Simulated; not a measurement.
# The vacancy V_Al in AlN (F-43m) at charge 0, part 2 of 2

One charge state (0) of a vacancy in AlN (F-43m), run in a cell of 54 host atoms with 1 Al taken out.

Plane-wave PAW DFT, r2SCAN; relaxation and single points of a defect supercell.

So far: Set-up; Geometry, r2SCAN.

## Step 3: Single point

Level of this step: plane-wave PAW DFT, r2SCAN; single point of a neutral defect supercell on the structure relaxed with r2SCAN; PAW set soft_1.

Defect states can disperse in a cell of this size, so the energy is taken again at a 2×2×2 shifted mesh, on the relaxed structure. This run also reports how far each state near the gap is spread, and the spin density at the nuclei.

The sampling is now a 2×2×2 shifted mesh.

Input file q0_M3.point/input.yaml:

```yaml
crystal:
  checkpoint: "../q0_M3.relax.run"
  host: checkpoint
basis:
  ecutwfc: 500
  xc_grid: 2
hamiltonian:
  xc: r2scan
  pseudopotentials: { kind: paw, paw: { folder: soft_1 } }
kpoints:
  mp_grid: { grid: [2, 2, 2], shift: [0.5, 0.5, 0.5] }
magnetization:
  spin_polarized: true
  initial_magnetization: 3
  spin_locking: { lock_magnetization: hard }
scf:
  occupations: { method: fermi_dirac, width: 0.01 }
  max_iter: 100
output:
  forces: true
  eigenvalues: true
  charged_corrections:
    epsilon: 4.64
    static_epsilon: 8.51
    defect_position: [0.333333, 0.666667, 0.666667]
  eigenstates: { localisation: true }
  populations: true
  efg: {}
checkpoint:
  read: "../q0_M3.relax.run"
  write: "../q0_M3.point.run"
  compress: false
  write_wavefunctions: false
  write_every: 100000
```

Launch:

```console
dft run input.yaml --threads 4 --pin off --max-ram 7536MiB --backend cpu --events-out ev --progress --plain --runs-dir out
```

Numbers of over 12 decimals in the logs are rounded to 6 here.

Output:

```text
[...]
crystal.checkpoint: the structure is that of <dir>, a `relax` run, at its step 5: its result, under r2scan at a charge of 0 e; 53 atoms read, 0 with a starting moment; crystal.structure_sha256 for this input is
[...]
Crystal: 53 atoms, lattice volume = 563.102 Å³
Basis set: ecut = 500 eV, 14331 PW (Γ), exchange–correlation on 144×144×144 points (8 copies of the dense FFT grid, shifted against one another)
Bands: 161, of which v1, the nominal top of the filled ones, is band 107 counted from 1 (106 counted from 0)
Symmetry: 1 space group operations
[...]
k-points: 4 of 8 (time reversal used)
[...]
Stability of the state it starts from, as read at its close in the collinear treatment: not read, because the mixer in use, unlike msr1, does not test its closes by its own steps (another_mixer); its run was given moments
Starting moments: Σ|m| = 3 μB on 53 of 53 sites; this step starts from the density that it was given
[...]
SCF iter  11: F=-24518.027857 eV  HF=-24518.027857 eV  |F-HF|=1.79e-8  |Δ(HF+E_count)|=   3.53e-8  Δρ=2.46e-6 (↑1.33e-6 ↓2.46e-6)  dr2=7.22e-8  dr2_τ=7.75e-10  dr2_m=3.87e-9  M=3.000 μB ∫|m|=3.321 μB  ethr=4.69e-11  ⟨swp⟩=12.0  Hψ=5665  notcnv=0
SCF 1 converged in 11 iterations: F = -24518.027857 eV  dr2 = 7.22e-8
[...]
this state was not tested for a lower state beside it, because the mixer in use, unlike msr1, does not test its closes by its own steps (another_mixer; see scf.mixing.algorithm and scf.lower_state_search)
SCF converged after 11 iterations
Magnetization: 3.0000 μB (108.0000 up, 105.0000 down)
Absolute magnetization: 3.3265 μB (∫|ρ↑−ρ↓|, with the PAW one-centre terms)
[...]
Per-site moments (μB) at R_I (Å): [(1.3138796725476477e-5, 0.779956), (-0.000217332, 0.780147), (8.084000793175388e-6, 0.780182), [... 50 left out ...]
Free energy (F): -24518.027857 eV
[...]
Internal energy: -24518.027857 eV  (E = F + TS)
E sigma→0 (E₀):  -24518.027857 eV
Fermi energy:    7.298513 (↑ 8.602664, ↓ 7.298513) eV
[...]
--- Forces (eV/Å), atoms counted from 1 ---
  atom   1  Al     0.02789787     0.03967748     0.04098711
  atom   2  N     -0.03535967    -0.03859593    -0.04016420
  [... 2 atoms left out ...]
  atom   5  Al     0.11743685    -0.02248735     0.02589848
  [... 7 atoms left out ...]
  atom  13  Al     0.12750733     0.02766994    -0.02524575
  [... 3 atoms left out ...]
  atom  17  Al    -0.02194712     0.00314719     0.00699999
  atom  18  N     -0.10393731     0.02453763     0.02067607
  [... 2 atoms left out ...]
  atom  21  Al     0.01635131    -0.02600705     0.12203360
  [... 7 atoms left out ...]
  atom  29  Al     0.00950170    -0.03104818     0.01524434
  atom  30  N      0.03220239    -0.10054608     0.01702850
  [... 2 atoms left out ...]
  atom  33  Al     0.01017436     0.01005492    -0.00507710
  atom  34  N      0.02463899     0.02587054    -0.10698338
  atom  35  N     -0.12922449    -0.12789841    -0.14014925
  [... 18 atoms left out ...]
  max |Σ_I F_I| component: 2.09e-2 eV/Å
--- PAW observables at the nuclei: V_zz in 10²¹ V/m², potentials from the cell's mean, atoms counted from 1 ---
  [... 8 lines on atoms farther from the defect left out ...]
  atom   5  Al V_zz =    -0.850902   η = 0.8732   by run symmetry: allowed
            electrostatic potential = -1230.611899 V   contact ρ = 10108.296593 e/Å³   contact ρ_s (e/Å³): all electrons -0.137366, valence -0.134017
  [... 14 lines on atoms farther from the defect left out ...]
  atom  13  Al V_zz =    -0.859103   η = 0.8704   by run symmetry: allowed
[...]
atom  17  Al V_zz =    +0.789571   η = 0.9797   by run symmetry: allowed
[...]
atom  18  N  V_zz =    +7.804456   η = 0.0024   by run symmetry: allowed
[...]
atom  21  Al V_zz =    -0.854078   η = 0.9030   by run symmetry: allowed
[...]
atom  29  Al V_zz =    -0.770323   η = 0.9969   by run symmetry: allowed
[...]
atom  30  N  V_zz =    +7.810752   η = 0.0023   by run symmetry: allowed
[...]
atom  33  Al V_zz =    +0.796738   η = 0.9373   by run symmetry: allowed
[...]
atom  34  N  V_zz =    +7.847568   η = 0.0025   by run symmetry: allowed
[...]
atom  35  N  V_zz =    +7.698215   η = 0.0011   by run symmetry: allowed
[...]
--- Band table (eV; the first three rows and the last of 8) ---
[...]
[... further k-points left out ...]
--- Löwdin populations: 53 sites ---
  site symbol       q [e]    m [muB]
     0     Al      1.8823     0.0002
     1      N      6.0463    -0.0002
  [... 2 atoms left out ...]
     4     Al      1.8819    -0.0185
  [... 7 atoms left out ...]
    12     Al      1.8819    -0.0185
  [... 3 atoms left out ...]
    16     Al      1.8823    -0.0194
    17      N      5.8101     0.7054
  [... 2 atoms left out ...]
    20     Al      1.8818    -0.0186
  [... 7 atoms left out ...]
    28     Al      1.8825    -0.0194
    29      N      5.8097     0.7061
  [... 2 atoms left out ...]
    32     Al      1.8823    -0.0194
    33      N      5.8081     0.7095
    34      N      5.8096     0.7094
  [... 18 atoms left out ...]
  spilling = 0.008022 (of n_electrons = 213.000000)
```

The job ended after 1.7 min (4 threads of Arm Neoverse V2, shared host; peak memory 2.9 GiB; 6.6 min of CPU time).

Reading the cycles: dr2 is the Hartree energy of the density residual (eV), the measure of convergence; HF is the Harris–Foulkes estimate of the energy, which meets the free energy F at convergence.

Under r2SCAN at a 2×2×2 shifted mesh the largest force component on this structure is 0.14 eV/Å, so it isn't at rest in these settings.

From eigenstates.tsv, first k-point; energies on the run's zero. The participation number counts the atoms that a state is spread over, of 53; bands count from 0.

| spin | band | energy (eV) | occupation | participation | largest share on | share |
| --- | --- | --- | --- | --- | --- | --- |
| down | 99 | 6.033 | 1.00 | 21.7 | N20 | 0.09 |
| down | 100 | 6.079 | 1.00 | 25.2 | N24 | 0.08 |
| down | 101 | 6.080 | 1.00 | 25.3 | N35 | 0.08 |
| down | 102 | 6.218 | 1.00 | 31.3 | N35 | 0.05 |
| down | 103 | 6.219 | 1.00 | 31.3 | N35 | 0.05 |
| down | 104 | 6.441 | 1.00 | 7.5 | N18 | 0.19 |
| down | 105 | 8.141 | 0.00 | 2.8 | N35 | 0.58 |
| down | 106 | 8.336 | 0.00 | 3.7 | N18 | 0.39 |
| down | 107 | 8.343 | 0.00 | 3.6 | N34 | 0.49 |
| down | 108 | 11.566 | 0.00 | 47.2 | Al36 | 0.03 |
| down | 109 | 11.649 | 0.00 | 47.2 | Al9 | 0.03 |
| up | 102 | 5.963 | 1.00 | 27.0 | N32 | 0.06 |
| up | 103 | 6.065 | 1.00 | 6.0 | N35 | 0.37 |
| up | 104 | 6.093 | 1.00 | 25.4 | N30 | 0.08 |
| up | 105 | 6.094 | 1.00 | 25.3 | N18 | 0.10 |
| up | 106 | 6.317 | 1.00 | 14.1 | N34 | 0.17 |
| up | 107 | 6.317 | 1.00 | 14.0 | N18 | 0.18 |
| up | 108 | 11.527 | 0.00 | 47.5 | Al36 | 0.03 |
| up | 109 | 11.636 | 0.00 | 47.1 | Al9 | 0.03 |
| up | 110 | 11.637 | 0.00 | 47.1 | Al9 | 0.03 |
| up | 111 | 11.751 | 0.00 | 51.1 | N2 | 0.03 |
| up | 112 | 12.356 | 0.00 | 45.1 | Al27 | 0.04 |

Under r2SCAN at the first k-point of a 2×2×2 shifted mesh, the highest filled state is spin down, spread over 8 of 53 atoms, and the lowest empty one, 1.70 eV above it, is spin down, spread over 3 of 53 atoms.

Löwdin populations of the atoms near the centre, and their excess over far atoms of the same element, which can also hold differences between inequivalent host sites (the log counts sites from 0):

| atom | distance from the centre (Å) | electrons | excess |
| --- | --- | --- | --- |
| N18 | 2.10 | 5.810 | -0.231 |
| N34 | 2.11 | 5.808 | -0.233 |
| N30 | 2.11 | 5.810 | -0.232 |
| N35 | 2.14 | 5.810 | -0.232 |
| Al5 | 3.09 | 1.882 | -0.003 |
| Al17 | 3.09 | 1.882 | -0.002 |
| Al13 | 3.09 | 1.882 | -0.002 |
| Al21 | 3.09 | 1.882 | -0.003 |

The largest moments in the atoms' spheres: N35 0.48, N34 0.48, N30 0.47, N18 0.47, N53 0.06, N32 0.06 μB.

Contact couplings A = (2/3) μ0 ge μB gN μN ρs / (2S h), for each element's most abundant magnetic isotope:

| atom | isotope | distance from the centre (Å) | contact spin density (e/Å³) | A (MHz) |
| --- | --- | --- | --- | --- |
| N30 | 14N | 2.11 | 0.789 | 12.6 |
| N34 | 14N | 2.11 | 0.788 | 12.6 |
| N18 | 14N | 2.10 | 0.788 | 12.6 |
| N35 | 14N | 2.14 | 0.779 | 12.4 |
| Al23 | 27Al | 3.11 | -0.144 | -8.3 |
| Al52 | 27Al | 3.12 | -0.144 | -8.3 |
| Al31 | 27Al | 3.11 | -0.144 | -8.3 |
| Al33 | 27Al | 3.10 | -0.141 | -8.1 |
| Al17 | 27Al | 3.09 | -0.141 | -8.1 |
| Al29 | 27Al | 3.10 | -0.141 | -8.1 |

## Step 4: A variation

The first relaxation is repeated from another random start, with a change in its input.

Input file q0_M3.try0/input.yaml:

```yaml
crystal:
  lattice:
    - [0.0, 6.55418986, 6.55418986]
    - [6.55418986, 0.0, 6.55418986]
    - [6.55418986, 6.55418986, 0.0]
  atoms:
    - { symbol: Al, position: [0.0, 0.0, 0.0] }
    - { symbol: "N", position: [0.08333333, 0.08333333, 0.08333333] }
    - { symbol: Al, position: [0.0, 0.0, 0.33333333] }
    - { symbol: "N", position: [0.08333333, 0.08333333, 0.41666667] }
    - { symbol: Al, position: [0.0, 0.0, 0.66666667] }
    - { symbol: "N", position: [0.08333333, 0.08333333, 0.75] }
    - { symbol: Al, position: [0.0, 0.33333333, 0.0] }
    - { symbol: "N", position: [0.08333333, 0.41666667, 0.08333333] }
    - { symbol: Al, position: [0.0, 0.33333333, 0.33333333] }
    - { symbol: "N", position: [0.08333333, 0.41666667, 0.41666667] }
    - { symbol: Al, position: [0.0, 0.33333333, 0.66666667] }
    - { symbol: "N", position: [0.08333333, 0.41666667, 0.75] }
    - { symbol: Al, position: [0.0, 0.66666667, 0.0] }
    - { symbol: "N", position: [0.08333333, 0.75, 0.08333333] }
    - { symbol: Al, position: [0.0, 0.66666667, 0.33333333] }
    - { symbol: "N", position: [0.08333333, 0.75, 0.41666667] }
    - { symbol: Al, position: [0.0, 0.66666667, 0.66666667] }
    - { symbol: "N", position: [0.08333333, 0.75, 0.75] }
    - { symbol: Al, position: [0.33333333, 0.0, 0.0] }
    - { symbol: "N", position: [0.41666667, 0.08333333, 0.08333333] }
    - { symbol: Al, position: [0.33333333, 0.0, 0.33333333] }
    - { symbol: "N", position: [0.41666667, 0.08333333, 0.41666667] }
    - { symbol: Al, position: [0.33333333, 0.0, 0.66666667] }
    - { symbol: "N", position: [0.41666667, 0.08333333, 0.75] }
    - { symbol: Al, position: [0.33333333, 0.33333333, 0.0] }
    - { symbol: "N", position: [0.41666667, 0.41666667, 0.08333333] }
    - { symbol: Al, position: [0.33333333, 0.33333333, 0.33333333] }
    - { symbol: "N", position: [0.41666667, 0.41666667, 0.41666667] }
    - { symbol: Al, position: [0.33333333, 0.33333333, 0.66666667] }
    - { symbol: "N", position: [0.41666667, 0.41666667, 0.75] }
    - { symbol: Al, position: [0.33333333, 0.66666667, 0.0] }
    - { symbol: "N", position: [0.41666667, 0.75, 0.08333333] }
    - { symbol: Al, position: [0.33333333, 0.66666667, 0.33333333] }
    - { symbol: "N", position: [0.41666667, 0.75, 0.41666667] }
    - { symbol: "N", position: [0.41666667, 0.75, 0.75] }
    - { symbol: Al, position: [0.66666667, 0.0, 0.0] }
    - { symbol: "N", position: [0.75, 0.08333333, 0.08333333] }
    - { symbol: Al, position: [0.66666667, 0.0, 0.33333333] }
    - { symbol: "N", position: [0.75, 0.08333333, 0.41666667] }
    - { symbol: Al, position: [0.66666667, 0.0, 0.66666667] }
    - { symbol: "N", position: [0.75, 0.08333333, 0.75] }
    - { symbol: Al, position: [0.66666667, 0.33333333, 0.0] }
    - { symbol: "N", position: [0.75, 0.41666667, 0.08333333] }
    - { symbol: Al, position: [0.66666667, 0.33333333, 0.33333333] }
    - { symbol: "N", position: [0.75, 0.41666667, 0.41666667] }
    - { symbol: Al, position: [0.66666667, 0.33333333, 0.66666667] }
    - { symbol: "N", position: [0.75, 0.41666667, 0.75] }
    - { symbol: Al, position: [0.66666667, 0.66666667, 0.0] }
    - { symbol: "N", position: [0.75, 0.75, 0.08333333] }
    - { symbol: Al, position: [0.66666667, 0.66666667, 0.33333333] }
    - { symbol: "N", position: [0.75, 0.75, 0.41666667] }
    - { symbol: Al, position: [0.66666667, 0.66666667, 0.66666667] }
    - { symbol: "N", position: [0.75, 0.75, 0.75] }
  host:
    repeats: [3, 3, 3]
    atoms:
      - { symbol: Al, position: [0.0, 0.0, 0.0] }
      - { symbol: "N", position: [0.25, 0.25, 0.25] }
basis:
  ecutwfc: 500
  xc_grid: 2
hamiltonian:
  xc: r2scan
  pseudopotentials: { kind: paw, paw: { folder: soft_1 } }
kpoints:
  mp_grid: { grid: [1, 1, 1], shift: [0.25, 0.25, 0.25] }
magnetization:
  spin_polarized: true
  initial_magnetization: 3
  spin_locking: { lock_magnetization: hard }
scf:
  occupations: { method: fixed }
  max_iter: 100
output:
  forces: true
  charged_corrections:
    epsilon: 4.64
    static_epsilon: 8.51
    defect_position: [0.333333, 0.666667, 0.666667]
relax:
  f_tol: 0.02
  max_steps: 40
  random_displacement: { amplitude: 0.05, seed: 6726 }
  constraints:
    - { sites: [0, 1, 2, 3, 5, 6, 7, 8, 9, 10, 11, 13, 14, 15, 18, 19, 21, 23, 25, 26, 27, 31, 35, 36, 37, 38, 39, 40, 41, 42, 43, 44, 46, 47, 48, 50, 52], fix: xyz }
```

Output:

```text
[...]
Crystal: 53 atoms, lattice volume = 563.102 Å³
Basis set: ecut = 500 eV, 14331 PW (Γ), exchange–correlation on 144×144×144 points (8 copies of the dense FFT grid, shifted against one another)
Bands: 161, of which v1, the nominal top of the filled ones, is band 107 counted from 1 (106 counted from 0)
Symmetry: 1 space group operations
k-points: 1
[...]
Starting moments: Σ|m| = 3 μB on 53 of 53 sites
[...]
SCF iter   1: F=—  HF=-24539.856632 eV  |F-HF|=—  |Δ(HF+E_count)|=         —  Δρ=7.01e-2 (↑6.70e-2 ↓7.01e-2)  dr2=1.21e2  dr2_τ=3.57e0  dr2_m=1.48e0  M=3.000 μB ∫|m|=3.041 μB  β_m=1.20  ethr=3.10e-3  ⟨swp⟩=5.0  Hψ=1060  notcnv=0  defer=98
[...]
SCF iter  11: F=-24514.749439 eV  HF=-24514.749440 eV  |F-HF|=1.01e-6  |Δ(HF+E_count)|=   1.16e-6  Δρ=2.13e-5 (↑1.95e-5 ↓2.13e-5)  dr2=5.24e-6  dr2_τ=1.26e-7  dr2_m=6.69e-8  M=3.000 μB ∫|m|=3.395 μB  ethr=4.69e-9  ⟨swp⟩=4.0  Hψ=746  notcnv=0
SCF 1 converged in 11 iterations: F = -24514.749439 eV  dr2 = 5.24e-6
[...]
relax step   1: F+E_penalty+E_count = -24514.74943912 eV  Δ(F+E_penalty+E_count) = +0.000e0 eV  max|allowed force component| = 2.291e0 eV/Å  Δτ_max = 0.0000 Å  (11 SCF iters, dr2 threshold 1.00e-5 eV, accepted)
[...]
relax step   2: F+E_penalty+E_count = -24515.97711949 eV  Δ(F+E_penalty+E_count) = -1.228e0 eV  max|allowed force component| = 1.119e0 eV/Å  Δτ_max = 0.1941 Å  (8 SCF iters, dr2 threshold 1.00e-4 eV, accepted)
[...]
atom  18  N     -0.00044081     0.00009296     0.00149183
  [... 4 atoms left out ...]
  atom  23  Al     0.00205819     0.00160187     0.00105376
  [... 1 atom left out ...]
  atom  25  Al    -0.00559183    -0.00047125    -0.00166388
  [... 4 atoms left out ...]
  atom  30  N      0.00024481    -0.00003437     0.00183444
  atom  31  Al    -0.00544506    -0.00676091    -0.00307752
  [... 2 atoms left out ...]
  atom  34  N      0.00111959     0.00098157     0.00309080
  atom  35  N      0.00031344     0.00190471     0.00076265
  [... 16 atoms left out ...]
  atom  52  Al     0.00095432    -0.00074819    -0.00421862
  [... 1 atom left out ...]
  max |Σ_I F_I| component: 4.33e-3 eV/Å
--- Band table (eV) ---
[...]
--- Relaxed structure (5 steps of the walk, 5 accepted, 0 SCFs on fresh bases) ---
  F+E_penalty+E_count = -24516.25800981 eV   max|allowed force component| = 6.755e-3 eV/Å
  atoms:
    - { symbol: Al, position: [-1.666666703367054e-9, 1.6666666916684263e-9, 1.6666666916684263e-9] }
    - { symbol: N, position: [0.083333, 0.083333, 0.083333] }
    [... 2 atoms left out ...]
    - { symbol: Al, position: [0.000801, 0.002275, 0.664791] }
    [... 7 atoms left out ...]
    - { symbol: Al, position: [0.000859, 0.664804, 0.002241] }
    [... 4 atoms left out ...]
    - { symbol: N, position: [0.055038, 0.759485, 0.759476] }
    [... 4 atoms left out ...]
    - { symbol: Al, position: [0.331280, 0.003830, 0.664609] }
    [... 1 atom left out ...]
    - { symbol: Al, position: [0.331455, 0.334168, 0.002270] }
    [... 4 atoms left out ...]
    - { symbol: N, position: [0.426155, 0.388330, 0.759488] }
    - { symbol: Al, position: [0.331303, 0.664623, 0.003902] }
    [... 2 atoms left out ...]
    - { symbol: N, position: [0.426143, 0.759479, 0.388390] }
    - { symbol: N, position: [0.427474, 0.760792, 0.760823] }
    [... 16 atoms left out ...]
    - { symbol: Al, position: [0.670539, 0.664626, 0.664601] }
    [... 1 atom left out ...]
[key lines of the parts left out:]
SCF converged after 2 iterations
Magnetization: 3.0000 μB (108.0000 up, 105.0000 down)
Free energy (F): -24516.258010 eV
Fermi energy:    6.463592 (↑ 6.376073, ↓ 6.463592) eV
```

The job ended after 86 s (4 threads; peak memory 1.6 GiB; 5.6 min of CPU time).

The run converged with other settings, drawn as a test and not checked for convergence; the results below rest on the first set.

What was changed: neighbours alone relax (within 3.6 A).

Its energy stands 0.010 eV above that of the sound run.

From the caveats of place-levels on the r2SCAN run of this state at a 2×2×2 shifted mesh, each cut to its opening words:

- charge 0 (3 μB): flagged: stability check not made

## Step 5: What came out

| Item | Value |
| --- | --- |
| charge | 0 |
| total moment | 3.00 μB, locked in the input |
| energy gained in the first finished relaxation of this state as set up | 2.34 eV, from the randomly displaced start |
| largest displacement from the ideal sites | 0.24 Å |
| atoms nearest to the centre | N 2.10, N 2.11, N 2.11, N 2.14, Al 3.09, Al 3.09, Al 3.09, Al 3.09, Al 3.10, Al 3.10, Al 3.10, Al 3.10, Al 3.11, Al 3.11 Å |
| highest filled state at the first k-point | spin down, spread over 8 of 53 atoms |
| lowest empty state at the first k-point | 1.70 eV above it, spin down, spread over 3 of 53 atoms |
| largest moment in an atom's sphere | 0.48 μB on N35; 3 others come within a tenth of that |
| largest contact hyperfine coupling | 12.6 MHz (14N, N30) |

In words: At charge 0 the cell relaxes by 2.34 eV from its start (a figure that depends in part on that start) in its first finished relaxation; after the last one (r2SCAN) atoms stand up to 0.24 Å from the ideal sites; at the first k-point the highest filled state is spread over 8 of 53 atoms and the lowest empty one lies 1.70 eV above it. place-levels (r2SCAN) holds charge 0 at 3 μB (lowest) and 1 μB (0.13 eV over the lowest), and puts (+1/0) at 0.49 eV and (0/−1) at 1.68 eV above the valence top, with a gap of 3.92 eV. The energy fell by 2.338 eV from the randomly displaced start; against the sites as typed, N35 ends farthest off, by 0.24 Å, once the mean shift is taken out. Limits: r2SCAN makes the gap too small and tends to spread out bound carriers; force components of up to 0.14 eV/Å remain in a run at the final settings.

[Logs are printed without paths, hosts, clocks, repeated set-up lines and the standing remarks that a program may print on its own settings, such as how far it seeks lower states.]

[Hosts, paths, dates, database ids (printed as entryN), source tags and the programs' standing remarks are cut or masked in the printed files.]

[A defect's name tells the site on which it was built; relaxed atoms can leave that site.]

[For some hosts the program warned that the k-mesh of the response run may be too coarse for force constants and the static dielectric constant; such warnings are not shown here.]
